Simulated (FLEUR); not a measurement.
## Collinear magnetic orders of NdTe with FLEUR

Does NdTe prefer parallel or opposed moments?

Program: FLEUR MaX-R8.1. Level of theory: PBE with U = 6 eV on Nd f; all-electron FLAPW, Dirac cores, scalar-relativistic bands. Results are calculated unless marked as measured.

Most raw output is cut from this account.

## 1. Set-up

Symmetry: Fm-3m, No. 225, cubic system. Conventional cell: a = 6.262 Å, b = 6.262 Å, c = 6.262 Å, α = 90.00°, β = 90.00°, γ = 90.00°. Nd has 6 Te at 3.13 Å nearest. Nearest to Te lie 6 Nd at 3.13 Å. Farther neighbours and most contacts between anions are not listed.

## 2. Start 1: ferro +

The parallel start comes first: it shows whether parallel moments hold. The U counters the self-interaction that shrinks the moments of a localised shell.

The file n_mmp_mat seeds the f occupations with whole cubic orbitals by Hund's first rule, so that the U acts from the first pass. inpgen writes inp.xml from crystal.txt; cutoffs, mixing, functional, smearing and local orbitals are then set in the file. The k list default-1 (kpts.xml, not shown) is a Γ-centred 6×6×6 mesh; where the ranks do not divide the number of points, some are split in two of half the weight.

Contents of inp.xml:

```
<?xml version="1.0" encoding="UTF-8" standalone="no"?>
<fleurInput fleurInputVersion="0.39">
   <comment>
      NdTe
   </comment>
   <calculationSetup>
      <cutoffs Kmax="3.6" Gmax="10.8" GmaxXC="10.8" numbands="0"/>
      <scfLoop itmax="130" minDistance="0.0001" maxIterBroyd="15" imix="Anderson" alpha="0.05" precondParam="0.0" spinf="2.0" sdNocoIR="T"/>
      <coreElectrons ctail="T" frcor="F" kcrel="0" coretail_lmax="0"/>
      <xcFunctional name="pbe" relativisticCorrections="F"/>
      <magnetism jspins="2"/>
      <soc l_soc="F" theta="0.0" phi="0.0" spav="F"/>
      <expertModes spex="0" secvar="F"/>
      <geometryOptimization l_f="F" forcealpha="1.0" forcemix="BFGS" epsdisp="0.00001" epsforce="0.00001"/>
      <ldaU l_linMix="F" mixParam="0.05" spinf="1.0"/>
   </calculationSetup>
   <cell>
      <bzIntegration valenceElectrons="30.0" mode="hist" fermiSmearingEnergy="0.00110248">
         <kPointListSelection listName="default-1"/>
         <xi:include xmlns:xi="http://www.w3.org/2001/XInclude" href="kpts.xml"> </xi:include>
      </bzIntegration>
      <xi:include xmlns:xi="http://www.w3.org/2001/XInclude" href="sym.xml"> </xi:include>
      <bulkLattice scale="1.0">
         <bravaisMatrix>
            <row-1>    0.0000000000000000     5.9167324961225995     5.9167324961225995</row-1>
            <row-2>    5.9167324961225995     0.0000000000000000     5.9167324961225995</row-2>
            <row-3>    5.9167324961225995     5.9167324961225995     0.0000000000000000</row-3>
         </bravaisMatrix>
      </bulkLattice>
   </cell>
   <atomSpecies>
      <species name="Neodymium 3.000" element="Nd" atomicNumber="60">
         <mtSphere radius="2.8" gridPoints="925" logIncrement="0.014"/>
         <atomicCutoffs lmax="10" lnonsphr="8"/>
         <electronConfig flipSpins="F">
            <coreConfig>(1s1/2) (2s1/2) (2p1/2) (2p3/2) (3s1/2) (3p1/2) (3p3/2) (4s1/2) (3d3/2) (3d5/2) (4p1/2) (4p3/2) (4d3/2) (4d5/2)</coreConfig>
            <valenceConfig>(5s1/2) (5p1/2) (5p3/2) (6s1/2) (4f5/2) (4f7/2)</valenceConfig>
            <stateOccupation state="(4f5/2)" spinUp="1.2142857142857" spinDown="0.5"/>
            <stateOccupation state="(4f7/2)" spinUp="2.2857142857143" spinDown="0.0"/>
         </electronConfig>
         <energyParameters s="6" p="6" d="5" f="4"/>
         <ldaU l="3" U="6.0" J="0.0" l_amf="F"/>
         <lo type="SCLO" l="0" n="5" eDeriv="0"/>
         <lo type="SCLO" l="1" n="5" eDeriv="0"/>
      </species>
      <species name="Tellurium (Te)" element="Te" atomicNumber="52">
         <mtSphere radius="2.8" gridPoints="925" logIncrement="0.014"/>
         <atomicCutoffs lmax="10" lnonsphr="8"/>
         <electronConfig flipSpins="F">
            <coreConfig>(1s1/2) (2s1/2) (2p1/2) (2p3/2) (3s1/2) (3p1/2) (3p3/2) (4s1/2) (3d3/2) (3d5/2) (4p1/2) (4p3/2)</coreConfig>
            <valenceConfig>(5s1/2) (4d3/2) (4d5/2) (5p1/2) (5p3/2)</valenceConfig>
            <stateOccupation state="(5p1/2)" spinUp="0.666667" spinDown="0.666667"/>
            <stateOccupation state="(5p3/2)" spinUp="1.333333" spinDown="1.333333"/>
         </electronConfig>
         <energyParameters s="5" p="5" d="5" f="4"/>
         <lo type="SCLO" l="2" n="4" eDeriv="0"/>
      </species>
   </atomSpecies>
   <atomGroups>
      <atomGroup species="Neodymium 3.000">
         <relPos label="                   1">.0000000000 .0000000000 .0000000000</relPos>
         <force calculate="T" relaxXYZ="TTT"/>
      </atomGroup>
      <atomGroup species="Tellurium (Te)">
         <relPos label="                   2">1.000/2.000 1.000/2.000 1.000/2.000</relPos>
         <force calculate="T" relaxXYZ="TTT"/>
      </atomGroup>
   </atomGroups>
   <output dos="F" band="F" slice="F">
      <bandDOS minEnergy="-.5*Htr" maxEnergy="0.5*Htr" sigma="0.015" storeEVData="T"/>
      <plotting iplot="0" polar="F">
         <plot TwoD="T" vec1="  1.0  0.0  0.0" vec2="  0.0  1.0  0.0" vec3="  0.0  0.0  1.0" zero="  0.0  0.0  0.0" file="plot"/>
      </plotting>
      <moessbauerParams electricFieldGradient="F" isomerShift="F" coreHyperfine="F" valenceHyperfine="F"/>
   </output>
</fleurInput>
```

Contents of crystal.txt:

```
NdTe
&input film=F cartesian=F /
0.00000000000  3.13100000000  3.13100000000
3.13100000000  0.00000000000  3.13100000000
3.13100000000  3.13100000000  0.00000000000
1.8897261246
1.0 1.0 1.0

2
60 0.00000000000  0.00000000000  0.00000000000 : 3.000
52 0.50000000000  0.50000000000  0.50000000000

&kpt div1=6 div2=6 div3=6 gamma=T /
```

Run with:

```
$ OMP_NUM_THREADS=1 inpgen -f crystal.txt > inpgen.log  # inp.xml is then edited as shown
$ OMP_NUM_THREADS=1 mpirun -n 4 fleur_MPI > fleur.log
```

Elapsed: 15 s, on 4 MPI ranks of Intel Xeon 6975P-C (Granite Rapids), shared host; peak memory 0.28 GiB.

This step gave:

| Item | Value |
| --- | --- |
| free energy | -447002.8916 eV |
| program's band gap on this mesh (in a metal only a level spacing) | 0.02666 eV |
| magnetization | 3.116 μB |
| final state | ferromagnetic |
| largest moment | 3.087 μB |

After 26 cycles the largest moment stands at 3.09 μB.

## 3. Order 2, typed as antiferro q=(0,1/2,1/2) +-

Reversing part of the moments tests the sign of the couplings between them.

This order needs a doubled cell of 4 atoms. The mesh is halved along the doubled vector, so that both cells sample the same points. The k list default-1 (kpts.xml, not shown) is a Γ-centred 6×3×6 mesh.

Edit inp.xml of step 2 so:

```diff
@@ -17,3 +17,3 @@
    <cell>
-      <bzIntegration valenceElectrons="30.0" mode="hist" fermiSmearingEnergy="0.00110248">
+      <bzIntegration valenceElectrons="60.0" mode="hist" fermiSmearingEnergy="0.00110248">
          <kPointListSelection listName="default-1"/>
@@ -25,4 +25,4 @@
             <row-1>    0.0000000000000000     5.9167324961225995     5.9167324961225995</row-1>
-            <row-2>    5.9167324961225995     0.0000000000000000     5.9167324961225995</row-2>
-            <row-3>    5.9167324961225995     5.9167324961225995     0.0000000000000000</row-3>
+            <row-2>   11.8334649922451991     0.0000000000000000    11.8334649922451991</row-2>
+            <row-3>   11.8334649922451991     5.9167324961225995     5.9167324961225995</row-3>
          </bravaisMatrix>
@@ -39,2 +39,16 @@
             <stateOccupation state="(4f7/2)" spinUp="2.2857142857143" spinDown="0.0"/>
+         </electronConfig>
+         <energyParameters s="6" p="6" d="5" f="4"/>
+         <ldaU l="3" U="6.0" J="0.0" l_amf="F"/>
+         <lo type="SCLO" l="0" n="5" eDeriv="0"/>
+         <lo type="SCLO" l="1" n="5" eDeriv="0"/>
+      </species>
+      <species name="Neodymium -3.000" element="Nd" atomicNumber="60">
+         <mtSphere radius="2.8" gridPoints="925" logIncrement="0.014"/>
+         <atomicCutoffs lmax="10" lnonsphr="8"/>
+         <electronConfig flipSpins="F">
+            <coreConfig>(1s1/2) (2s1/2) (2p1/2) (2p3/2) (3s1/2) (3p1/2) (3p3/2) (4s1/2) (3d3/2) (3d5/2) (4p1/2) (4p3/2) (4d3/2) (4d5/2)</coreConfig>
+            <valenceConfig>(5s1/2) (5p1/2) (5p3/2) (6s1/2) (4f5/2) (4f7/2)</valenceConfig>
+            <stateOccupation state="(4f5/2)" spinUp="0.5" spinDown="1.2142857142857"/>
+            <stateOccupation state="(4f7/2)" spinUp="0.0" spinDown="2.2857142857143"/>
          </electronConfig>
@@ -63,4 +77,12 @@
       </atomGroup>
+      <atomGroup species="Neodymium -3.000">
+         <relPos label="                   2">.0000000000 1.000/2.000 .0000000000</relPos>
+         <force calculate="T" relaxXYZ="TTT"/>
+      </atomGroup>
       <atomGroup species="Tellurium (Te)">
-         <relPos label="                   2">1.000/2.000 1.000/2.000 1.000/2.000</relPos>
+         <relPos label="                   3">1.000/2.000 .0000000000 1.000/2.000</relPos>
+         <force calculate="T" relaxXYZ="TTT"/>
+      </atomGroup>
+      <atomGroup species="Tellurium (Te)">
+         <relPos label="                   4">1.000/2.000 1.000/2.000 1.000/2.000</relPos>
          <force calculate="T" relaxXYZ="TTT"/>
```

Contents of crystal.txt:

```
NdTe
&input film=F cartesian=F /
0.00000000000  3.13100000000  3.13100000000
6.26200000000  0.00000000000  6.26200000000
6.26200000000  3.13100000000  3.13100000000
1.8897261246
1.0 1.0 1.0

4
60 0.00000000000  0.00000000000  0.00000000000 : 3.000
60 0.00000000000  0.50000000000  0.00000000000 : -3.000
52 0.50000000000  0.00000000000  0.50000000000
52 0.50000000000  0.50000000000  0.50000000000

&kpt div1=6 div2=3 div3=6 gamma=T /
```

Wall time 1.9 min (4 MPI ranks); peak memory 0.56 GiB.

Spin moment in the muffin-tin sphere by atom:

| atom | spin moment in the muffin-tin sphere (μB) |
| --- | --- |
| Nd1 | 3.12 |
| Nd2 | -3.12 |
| Te3 | 0.00 |
| Te4 | 0.00 |

This step gave:

| Quantity | Value |
| --- | --- |
| free energy | -894005.7967 eV |
| program's band gap on this mesh (in a metal only a level spacing) | 3.97e-7 eV |
| magnetization | 0 μB |
| final state | antiferromagnetic |

It lies 6.74 meV a seeded atom under the first start, and its largest moment is 3.12 μB against 3.09 μB.

## 4. Order 3, typed as antiferro q=(0,0,1/2) +-

The cell is doubled to 4 atoms to hold this order. The mesh is halved along the doubled vector, so that both cells sample the same points. The k list default-1 (kpts.xml, not shown) is a Γ-centred 6×6×3 mesh.

Edit inp.xml of step 3 so:

```diff
@@ -25,4 +25,4 @@
             <row-1>    0.0000000000000000     5.9167324961225995     5.9167324961225995</row-1>
-            <row-2>   11.8334649922451991     0.0000000000000000    11.8334649922451991</row-2>
-            <row-3>   11.8334649922451991     5.9167324961225995     5.9167324961225995</row-3>
+            <row-2>    5.9167324961225995     0.0000000000000000     5.9167324961225995</row-2>
+            <row-3>   11.8334649922451991    11.8334649922451991     0.0000000000000000</row-3>
          </bravaisMatrix>
@@ -78,3 +78,3 @@
       <atomGroup species="Neodymium -3.000">
-         <relPos label="                   2">.0000000000 1.000/2.000 .0000000000</relPos>
+         <relPos label="                   2">.0000000000 .0000000000 1.000/2.000</relPos>
          <force calculate="T" relaxXYZ="TTT"/>
@@ -82,7 +82,4 @@
       <atomGroup species="Tellurium (Te)">
-         <relPos label="                   3">1.000/2.000 .0000000000 1.000/2.000</relPos>
-         <force calculate="T" relaxXYZ="TTT"/>
-      </atomGroup>
-      <atomGroup species="Tellurium (Te)">
-         <relPos label="                   4">1.000/2.000 1.000/2.000 1.000/2.000</relPos>
+         <relPos label="                   3">1.000/2.000 1.000/2.000 1.000/4.000</relPos>
+         <relPos label="                   4">1.000/2.000 1.000/2.000 -1.000/4.000</relPos>
          <force calculate="T" relaxXYZ="TTT"/>
```

Contents of crystal.txt:

```
NdTe
&input film=F cartesian=F /
0.00000000000  3.13100000000  3.13100000000
3.13100000000  0.00000000000  3.13100000000
6.26200000000  6.26200000000  0.00000000000
1.8897261246
1.0 1.0 1.0

4
60 0.00000000000  0.00000000000  0.00000000000 : 3.000
60 0.00000000000  0.00000000000  0.50000000000 : -3.000
52 0.50000000000  0.50000000000  0.25000000000
52 0.50000000000  0.50000000000  0.75000000000

&kpt div1=6 div2=6 div3=3 gamma=T /
```

Run time: 2.4 min. Hardware: 4 MPI ranks; peak memory 0.57 GiB; 9.7 min of CPU time.

Spin moment in the muffin-tin sphere by atom:

| atom | spin moment in the muffin-tin sphere (μB) |
| --- | --- |
| Nd1 | 3.14 |
| Nd2 | -3.14 |
| Te3 | 0.00 |
| Te4 | 0.00 |

This step gave:

```yaml
free_energy: -894005.8068 eV
program_s_band_gap_on_this_mesh_in_a_metal_only_a_level_spacing: 0.01882 eV
magnetization: 0 μB
final_state: antiferromagnetic
```

It lies 11.8 meV a seeded atom under the first start, and its largest moment is 3.14 μB against 3.09 μB.

## 5. Energies of the orders

Free energies are divided by the number of seeded atoms, so that cells of unlike size compare. Wavevectors q in the names are fractions of the primitive cell's reciprocal vectors.

Orders:

| start | final state | typed order kept | energy over the lowest (meV a seeded atom) | largest sphere moment (μB) | net moment (μB a primitive cell) | mesh matched | CPU time (s) |
| --- | --- | --- | --- | --- | --- | --- | --- |
| ferro + | ferromagnetic | yes | 11.82 | 3.087 | 3.116 | yes | 60.67 |
| antiferro q=(0,1/2,1/2) +- | antiferromagnetic | yes | 5.075 | 3.115 | 0 | yes | 452.6 |
| antiferro q=(0,0,1/2) +- | antiferromagnetic | yes | 0 | 3.144 | 0 | yes | 580.3 |

## 6. Spin–orbit coupling, moments along [001]

Spin–orbit coupling ties the spins to the lattice and lets orbital moments form.

A new self-consistent run of the start antiferro q=(0,0,1/2) +-, with the moments along z. Here n_mmp_mat seeds f states of whole m by Hund's three rules.

Edit inp.xml of step 2 so:

```diff
@@ -6,3 +6,3 @@
    <calculationSetup>
-      <cutoffs Kmax="3.6" Gmax="10.8" GmaxXC="10.8" numbands="0"/>
+      <cutoffs Kmax="3.6" Gmax="10.8" GmaxXC="10.8" numbands="140"/>
       <scfLoop itmax="130" minDistance="0.0001" maxIterBroyd="15" imix="Anderson" alpha="0.05" precondParam="0.0" spinf="2.0" sdNocoIR="T"/>
@@ -11,3 +11,3 @@
       <magnetism jspins="2"/>
-      <soc l_soc="F" theta="0.0" phi="0.0" spav="F"/>
+      <soc l_soc="T" theta="0.0" phi="0.0" spav="F"/>
       <expertModes spex="0" secvar="F"/>
@@ -17,3 +17,3 @@
    <cell>
-      <bzIntegration valenceElectrons="30.0" mode="hist" fermiSmearingEnergy="0.00110248">
+      <bzIntegration valenceElectrons="60.0" mode="hist" fermiSmearingEnergy="0.00110248">
          <kPointListSelection listName="default-1"/>
@@ -26,3 +26,3 @@
             <row-2>    5.9167324961225995     0.0000000000000000     5.9167324961225995</row-2>
-            <row-3>    5.9167324961225995     5.9167324961225995     0.0000000000000000</row-3>
+            <row-3>   11.8334649922451991    11.8334649922451991     0.0000000000000000</row-3>
          </bravaisMatrix>
@@ -39,2 +39,16 @@
             <stateOccupation state="(4f7/2)" spinUp="2.2857142857143" spinDown="0.0"/>
+         </electronConfig>
+         <energyParameters s="6" p="6" d="5" f="4"/>
+         <ldaU l="3" U="6.0" J="0.0" l_amf="F"/>
+         <lo type="SCLO" l="0" n="5" eDeriv="0"/>
+         <lo type="SCLO" l="1" n="5" eDeriv="0"/>
+      </species>
+      <species name="Neodymium -3.000" element="Nd" atomicNumber="60">
+         <mtSphere radius="2.8" gridPoints="925" logIncrement="0.014"/>
+         <atomicCutoffs lmax="10" lnonsphr="8"/>
+         <electronConfig flipSpins="F">
+            <coreConfig>(1s1/2) (2s1/2) (2p1/2) (2p3/2) (3s1/2) (3p1/2) (3p3/2) (4s1/2) (3d3/2) (3d5/2) (4p1/2) (4p3/2) (4d3/2) (4d5/2)</coreConfig>
+            <valenceConfig>(5s1/2) (5p1/2) (5p3/2) (6s1/2) (4f5/2) (4f7/2)</valenceConfig>
+            <stateOccupation state="(4f5/2)" spinUp="0.5" spinDown="1.2142857142857"/>
+            <stateOccupation state="(4f7/2)" spinUp="0.0" spinDown="2.2857142857143"/>
          </electronConfig>
@@ -63,4 +77,9 @@
       </atomGroup>
+      <atomGroup species="Neodymium -3.000">
+         <relPos label="                   2">.0000000000 .0000000000 1.000/2.000</relPos>
+         <force calculate="T" relaxXYZ="TTT"/>
+      </atomGroup>
       <atomGroup species="Tellurium (Te)">
-         <relPos label="                   2">1.000/2.000 1.000/2.000 1.000/2.000</relPos>
+         <relPos label="                   3">1.000/2.000 1.000/2.000 1.000/4.000</relPos>
+         <relPos label="                   4">1.000/2.000 1.000/2.000 -1.000/4.000</relPos>
          <force calculate="T" relaxXYZ="TTT"/>
```

Contents of crystal.txt:

```
NdTe
&input film=F cartesian=F /
0.00000000000  3.13100000000  3.13100000000
3.13100000000  0.00000000000  3.13100000000
6.26200000000  6.26200000000  0.00000000000
1.8897261246
1.0 1.0 1.0

4
60 0.00000000000  0.00000000000  0.00000000000 : 3.000
60 0.00000000000  0.00000000000  0.50000000000 : -3.000
52 0.50000000000  0.50000000000  0.25000000000
52 0.50000000000  0.50000000000  0.75000000000

&soc 0.0000000 0.0000000 /
&kpt div1=6 div2=6 div3=3 gamma=T /
```

Elapsed: 23 min, on 4 MPI ranks; peak memory 1.1 GiB.

The run was cut off at its time limit.

After 93 cycles the density distance stands at 0.48 me/bohr³, above the threshold of 0.0001.

## 7. Outcome

```json
{
 "lowest state found": "antiferromagnetic (typed antiferro q=(0,0,1/2) +-)",
 "largest site spin moment": "3.14 μB",
 "next finished state": "antiferromagnetic, 5.07 meV a seeded atom higher"
}
```

What this shows: The lowest state found is antiferromagnetic, reached from the start antiferro q=(0,0,1/2) +-, with moments up to 3.14 μB. The next finished state costs 5.1 meV a seeded atom. The self-consistent run with spin–orbit coupling gave no result. This is the lowest of 3 finished starts, no proof of the ground state. Open f shells have many stationary orbital fillings, so the state need not be the lowest, and spin-only moments miss the orbital part.

[Logs and program files are shortened in this print: banners, set-up blocks, solver, clock and traceback lines can be left out without a mark of their own.]

[Logs are printed without paths, hosts, clocks, repeated set-up lines and the standing remarks that a program may print on its own settings, such as how far it seeks lower states.]

[Hosts, paths, dates, database ids (printed as entryN), source tags and the programs' standing remarks are cut or masked in the printed files.]

[Where a cell is said to come from a database of computed structures, the database is the Materials Project.]
